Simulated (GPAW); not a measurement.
# Near-edge structure at the O K edge of Hg2MoO4 (C2/c), part 3 of 3

What does one-electron theory with a core hole give for the O K edge of Hg2MoO4 (C2/c)?

GPAW 26.7.0; X-ray absorption from dipole matrix elements to empty bands, plane-wave PAW LDA.

So far. Step 5 (Spectrum with FCH, O atom 8): Main maxima below 24 eV (height): 1.3 eV (1.95), 3.7 eV (1.33), 4.9 eV (1.65), 12.4 eV (1.23) and 19.8 eV (0.88).  Step 5 (Spectrum with FCH, O atom 8): The hole costs E(hole) − E(ground) = 528.92 eV, and the lowest empty level of the hole cell on the spectrum's mesh lies at 5.01 eV, which puts the zero at 533.93 eV. With the free-atom term of -8.83 eV for this edge, the photon energy is 525.10 eV.

### Step 6. Spectrum with HCH, O atom 7

The holes are 4.9 Å apart. The data set carries half a charge, which charge=0 leaves uncompensated but for the background. Half a hole is Slater's transition state, a compromise that weakens the attraction. After the field has converged, empty bands are computed with the density fixed and the dipole matrix elements are summed.

Changed against the first core-hole run: core hole from full to half.

Input file xas.py:

```python
import numpy as np
from ase import Atoms
from ase.parallel import parprint, paropen
from gpaw import GPAW, PW, FermiDirac, Mixer, MixerDif, setup_paths
from gpaw.test import gen
setup_paths.insert(0, '.')
gen('O', name='hch1s', xcname='LDA', corehole=(1, 0, 0.5), write_xml=True)
from gpaw.mpi import world
world.barrier()

atoms = Atoms('Hg4Mo2O8',
    cell=[[-2.08348748, 0, 4.46607837],
     [4.39588908, -5.87292667, 0],
     [4.39588908, 5.87292667, 0]],
    scaled_positions=[[0.51941088, 0.2488722, 0.46673166],
     [0.98058912, 0.53326834, 0.7511278],
     [0.48058912, 0.7511278, 0.53326834],
     [0.01941088, 0.46673166, 0.2488722],
     [0.25, 0.10068584, 0.89931416],
     [0.75, 0.89931416, 0.10068584],
     [0.30234592, 0.0523313, 0.66700393],
     [0.64316242, 0.18285965, 0.08617362],
     [0.14316242, 0.08617362, 0.18285965],
     [0.69765408, 0.9476687, 0.33299607],
     [0.85683758, 0.91382638, 0.81714035],
     [0.35683758, 0.81714035, 0.91382638],
     [0.80234592, 0.66700393, 0.0523313],
     [0.19765408, 0.33299607, 0.9476687]],
    pbc=True)
atoms.calc = calc = GPAW(legacy_gpaw=True, mode=PW(500, force_complex_dtype=True), xc='LDA', setups={6: 'hch1s'},
    kpts={'size': (3, 2, 2), 'gamma': True}, occupations=FermiDirac(0.02),
    charge=0, mixer=Mixer(0.1, 5, 50), maxiter=150,
    convergence={'density': 0.0001, 'eigenstates': 1e-6}, txt='scf.txt')
energy = atoms.get_potential_energy() + calc.get_reference_energy()
ef = calc.get_fermi_level()
out = dict(energy=energy, fermi=ef, forces=atoms.get_forces().tolist())
parprint(f'all-electron energy {energy:.4f} eV, Fermi level {ef:.4f} eV')
ev = np.array([[calc.get_eigenvalues(k, s) for k in range(len(calc.get_ibz_k_points()))] for s in range(calc.get_number_of_spins())])
out['homo'], out['lumo'], out['counts'] = ev[ev < ef].max(), ev[ev > ef].min(), sorted(set((ev < ef).sum((0, 2)).tolist()))
out['filled'] = (ev[:, 0] < ef).sum(1).tolist()

from ase.units import Ha
from gpaw.xas import dipole_matrix_elements
nb = int(calc.get_number_of_electrons() / 2) + 150
top, nb = nb, nb + 8 + nb // 12
nscf = calc.fixed_density(kpts={'size': (4, 3, 3), 'gamma': True}, nbands=nb,
    convergence={'bands': top, 'eigenstates': 5e-3}, maxiter=60, txt='nscf.txt')
cell = atoms.cell.array
ops = [cell.T @ U.T @ np.linalg.inv(cell.T) for U in nscf.wfs.kd.symmetry.op_scc]
filled = [74]  # bands filled in the ground state, by spin
E = np.arange(-6, 34, 0.1)
fwhm = np.interp(E, [4, 25], [0.9, 3.5])
Y, X, zero, highest = 0, 0, 1e9, 1e9
for spin in range(nscf.get_number_of_spins()):
    wfs = nscf.wfs
    mine = wfs.bd.get_slice()  # this rank's bands
    A = dipole_matrix_elements(wfs.setups[6])
    eps = np.zeros((wfs.kd.nibzkpts, nb))
    d = np.zeros((3, A.shape[1], wfs.kd.nibzkpts, nb), complex)
    for kpt in wfs.kpt_u:
        if kpt.s == spin and 6 in kpt.P_ani:
            eps[kpt.k, mine] = kpt.eps_n * Ha
            d[:, :, kpt.k, mine] = (kpt.weight * wfs.nspins / 2) ** 0.5 * np.inner(A, kpt.P_ani[6])
    world.sum(eps)
    world.sum(d)
    T = np.einsum('amkn,bmkn->abkn', d, d.conj()).real
    T = sum(np.einsum('ai,ijkn,bj->abkn', R, T, R) for R in ops) / len(ops)
    empty = np.ones_like(eps, bool) & (np.arange(nb) >= filled[spin])
    zero, highest = min(zero, eps[empty].min()), min(highest, eps[:, top - 1].min())
    lines = [(eps, T, empty)] if spin == 0 else lines + [(eps, T, empty)]
for eps, T, empty in lines:
    f = np.einsum('aakn->akn', T).reshape(3, -1)
    x = eps.ravel() - zero
    w = np.interp(x, E, fwhm) / 2.35482
    g = np.exp(-0.5 * ((E[:, None] - x) / w) ** 2) / (w * (2 * np.pi) ** 0.5)
    Y = Y + (f * empty.ravel()) @ g.T
    X = X + (f * ~empty.ravel()) @ g.T
out.update(E=E.round(2).tolist(), xas=Y.tolist(), xes=X.tolist(), zero=zero, valid=highest - zero, nk=len(eps), nb=nb)
for i in range(0, len(E), 10):
    parprint(f'{E[i]:7.2f}', *(f'{v:10.3e}' for v in Y[:, i]))
import json
with paropen('out.json', 'w') as f:
    json.dump(out, f)
```

Run with:

```bash
> OMP_NUM_THREADS=1 mpirun -n 4 gpaw python xas.py
```

Numbers of over 12 decimals in the logs are rounded to 6 here.

Output:

```text
Input parameters:
  convergence: {density: 0.0001,
                eigenstates: 1e-06}
  kpts: {gamma: True,
         size: (3, 2, 2)}
  maxiter: 150
  mixer: {backend: pulay,
          beta: 0.1,
          method: separate,
          nmaxold: 5,
          weight: 50}
  mode: {ecut: 500.0,
         force_complex_dtype: True,
         name: pw}
  occupations: {fixmagmom: False,
                name: fermi-dirac,
[...]
*p    :     0.332066
*d    :     0.000000
--------------------------------

Diagonalizing with gridspacing h=0.050

state   all-electron     PAW
-------------------------------
2s:      -1.207218    -1.208471
2p:      -0.667934    -0.672941
*d:                    0.000894
*f:                    0.033554
-------------------------------
all-electron energy -2367560.2538 eV, Fermi level 4.4263 eV
[...]
32.00  5.819e-05  5.320e-05  7.160e-05
  33.00  5.670e-05  5.420e-05  7.200e-05
[key lines of the parts left out:]
Converged after 17 iterations.
Dipole moment: (0.005500, 0.258003, -0.092558) |e|*Ang
Free energy:   -102.770014
Fermi level: 4.42628
```

Run time: 2.2 min. Hardware: 4 MPI ranks of Intel Xeon Platinum 8488C (Sapphire Rapids), shared host; peak memory 0.58 GiB; 8.6 min of CPU time.

```csv
E (eV),first run,this run
-2.0,0.00,0.00
-1.0,0.01,0.00
0.0,1.87,0.96
1.0,1.85,3.08
2.0,0.71,1.02
3.0,1.15,0.84
4.0,2.17,1.83
5.0,1.01,1.41
6.0,0.89,1.11
7.0,0.83,0.85
8.0,0.73,0.69
9.0,0.84,0.80
10.0,0.99,0.92
11.0,0.85,0.79
12.0,0.81,0.76
13.0,0.76,0.71
14.0,0.72,0.69
15.0,0.73,0.68
16.0,0.69,0.61
17.0,0.66,0.57
18.0,0.75,0.64
19.0,0.91,0.77
20.0,1.04,0.89
21.0,1.09,0.95
22.0,1.04,0.92
23.0,0.94,0.84
24.0,0.82,0.73
25.0,0.75,0.66
26.0,0.74,0.64
27.0,0.77,0.66
28.0,0.81,0.69
29.0,0.85,0.72
30.0,0.90,0.76
31.0,0.94,0.80
32.0,0.96,0.82
```

The scaled spectrum changes by 29 % r.m.s. A shift of +0.4 eV leaves 14 %. The highest intensity below 16 eV goes from 0.5 eV (3.18) to 0.8 eV (3.29).

### Step 7. Site by site

```csv
atom,surroundings,onset shift (eV),energy of the highest intensity below 16 eV
7,"1 Mo at 1.74 Å (terminal, site symmetry 1)",+0.00,0.5
8,"1 Mo at 1.90 Å, 1 Hg at 2.17 Å and 1 Mo at 2.29 Å (distorted trigonal planar, site symmetry 1)",+0.05,1.3
```

On one energy scale, from the first site's zero:

```csv
E (eV),atom 7,atom 8
-2.0,0.00,0.00
-1.0,0.01,0.00
0.0,1.87,0.36
1.0,1.85,1.76
2.0,0.71,1.43
3.0,1.15,0.86
4.0,2.17,1.31
5.0,1.01,1.64
6.0,0.89,1.05
7.0,0.83,0.74
8.0,0.73,0.65
9.0,0.84,0.62
10.0,0.99,0.80
11.0,0.85,1.01
12.0,0.81,1.20
13.0,0.76,1.19
14.0,0.72,1.04
15.0,0.73,0.87
16.0,0.69,0.74
17.0,0.66,0.70
18.0,0.75,0.77
19.0,0.91,0.85
20.0,1.04,0.88
21.0,1.09,0.83
22.0,1.04,0.75
23.0,0.94,0.68
24.0,0.82,0.63
25.0,0.75,0.61
26.0,0.74,0.64
27.0,0.77,0.69
28.0,0.81,0.76
29.0,0.85,0.83
30.0,0.90,0.89
31.0,0.94,0.94
32.0,0.96,0.96
```

### Step 8. What came out

| Item | Value |
| --- | --- |
| absorber and edge | O K, atom 7 of the ground-state input (counted from 1) |
| surroundings | 1 Mo at 1.74 Å (terminal, site symmetry 1) |
| highest intensity below 16 eV | 0.5 eV above the zero, height 3.18 |
| photon energy of the zero, with the added terms | 525.1 eV (raw 533.9 eV; LDA puts this hole about 4 eV below PBE, itself good to a few eV) |

In words: The O K edge of atom 7, with 1 Mo at 1.74 Å (terminal, site symmetry 1), has its highest intensity of the first 16 eV at 0.5 eV above the zero, near 526 eV in photon energy (LDA puts this hole about 4 eV below PBE, itself good to a few eV), 3.2 times the mean level of the first 20 eV (Gaussian full width 0.9 eV up to 4 eV, rising linearly to 3.5 eV at 25 eV). The O K spectra of the 2 sites differ in shape by up to 31 % r.m.s. after the best shift, and their zeros spread over 0.05 eV. Changing the core hole from full to half alters the shape by 29 % r.m.s., so the choice matters here. At the O K edge of atom 7 polarisation matters most near 3.9 eV, where the curves differ by 3.8 on this scale. The holes are only 4.9 Å apart, so the shape is probably not converged with cell size; no larger cell was run here. The mesh is coarse (0.35 Å⁻¹ between points), so small maxima may be mesh ripples. Lifetime broadening is put in by hand, and intensities beyond about 20 eV depend on it and on the partial waves. The structure is a computed Materials Project entry and may be a hypothetical form.

[Banner, clock and machine lines of the logs are left out without a mark of their own.]

[Logs are printed without paths, hosts, clocks, repeated set-up lines and the standing remarks that a program may print on its own settings, such as how far it seeks lower states.]

[Hosts, paths, dates, database ids (printed as entryN), source tags and the programs' standing remarks are cut or masked in the printed files.]

[Lists of maxima count a maximum above −3 eV only where it reaches 4 % of the highest in the window and stands out from its surroundings by 2 % of it (1.5 % where it reaches 55 %); shoulders and weaker maxima are passed over, and of the rest the first, up to two pre-edge ones and the few strongest are named.]
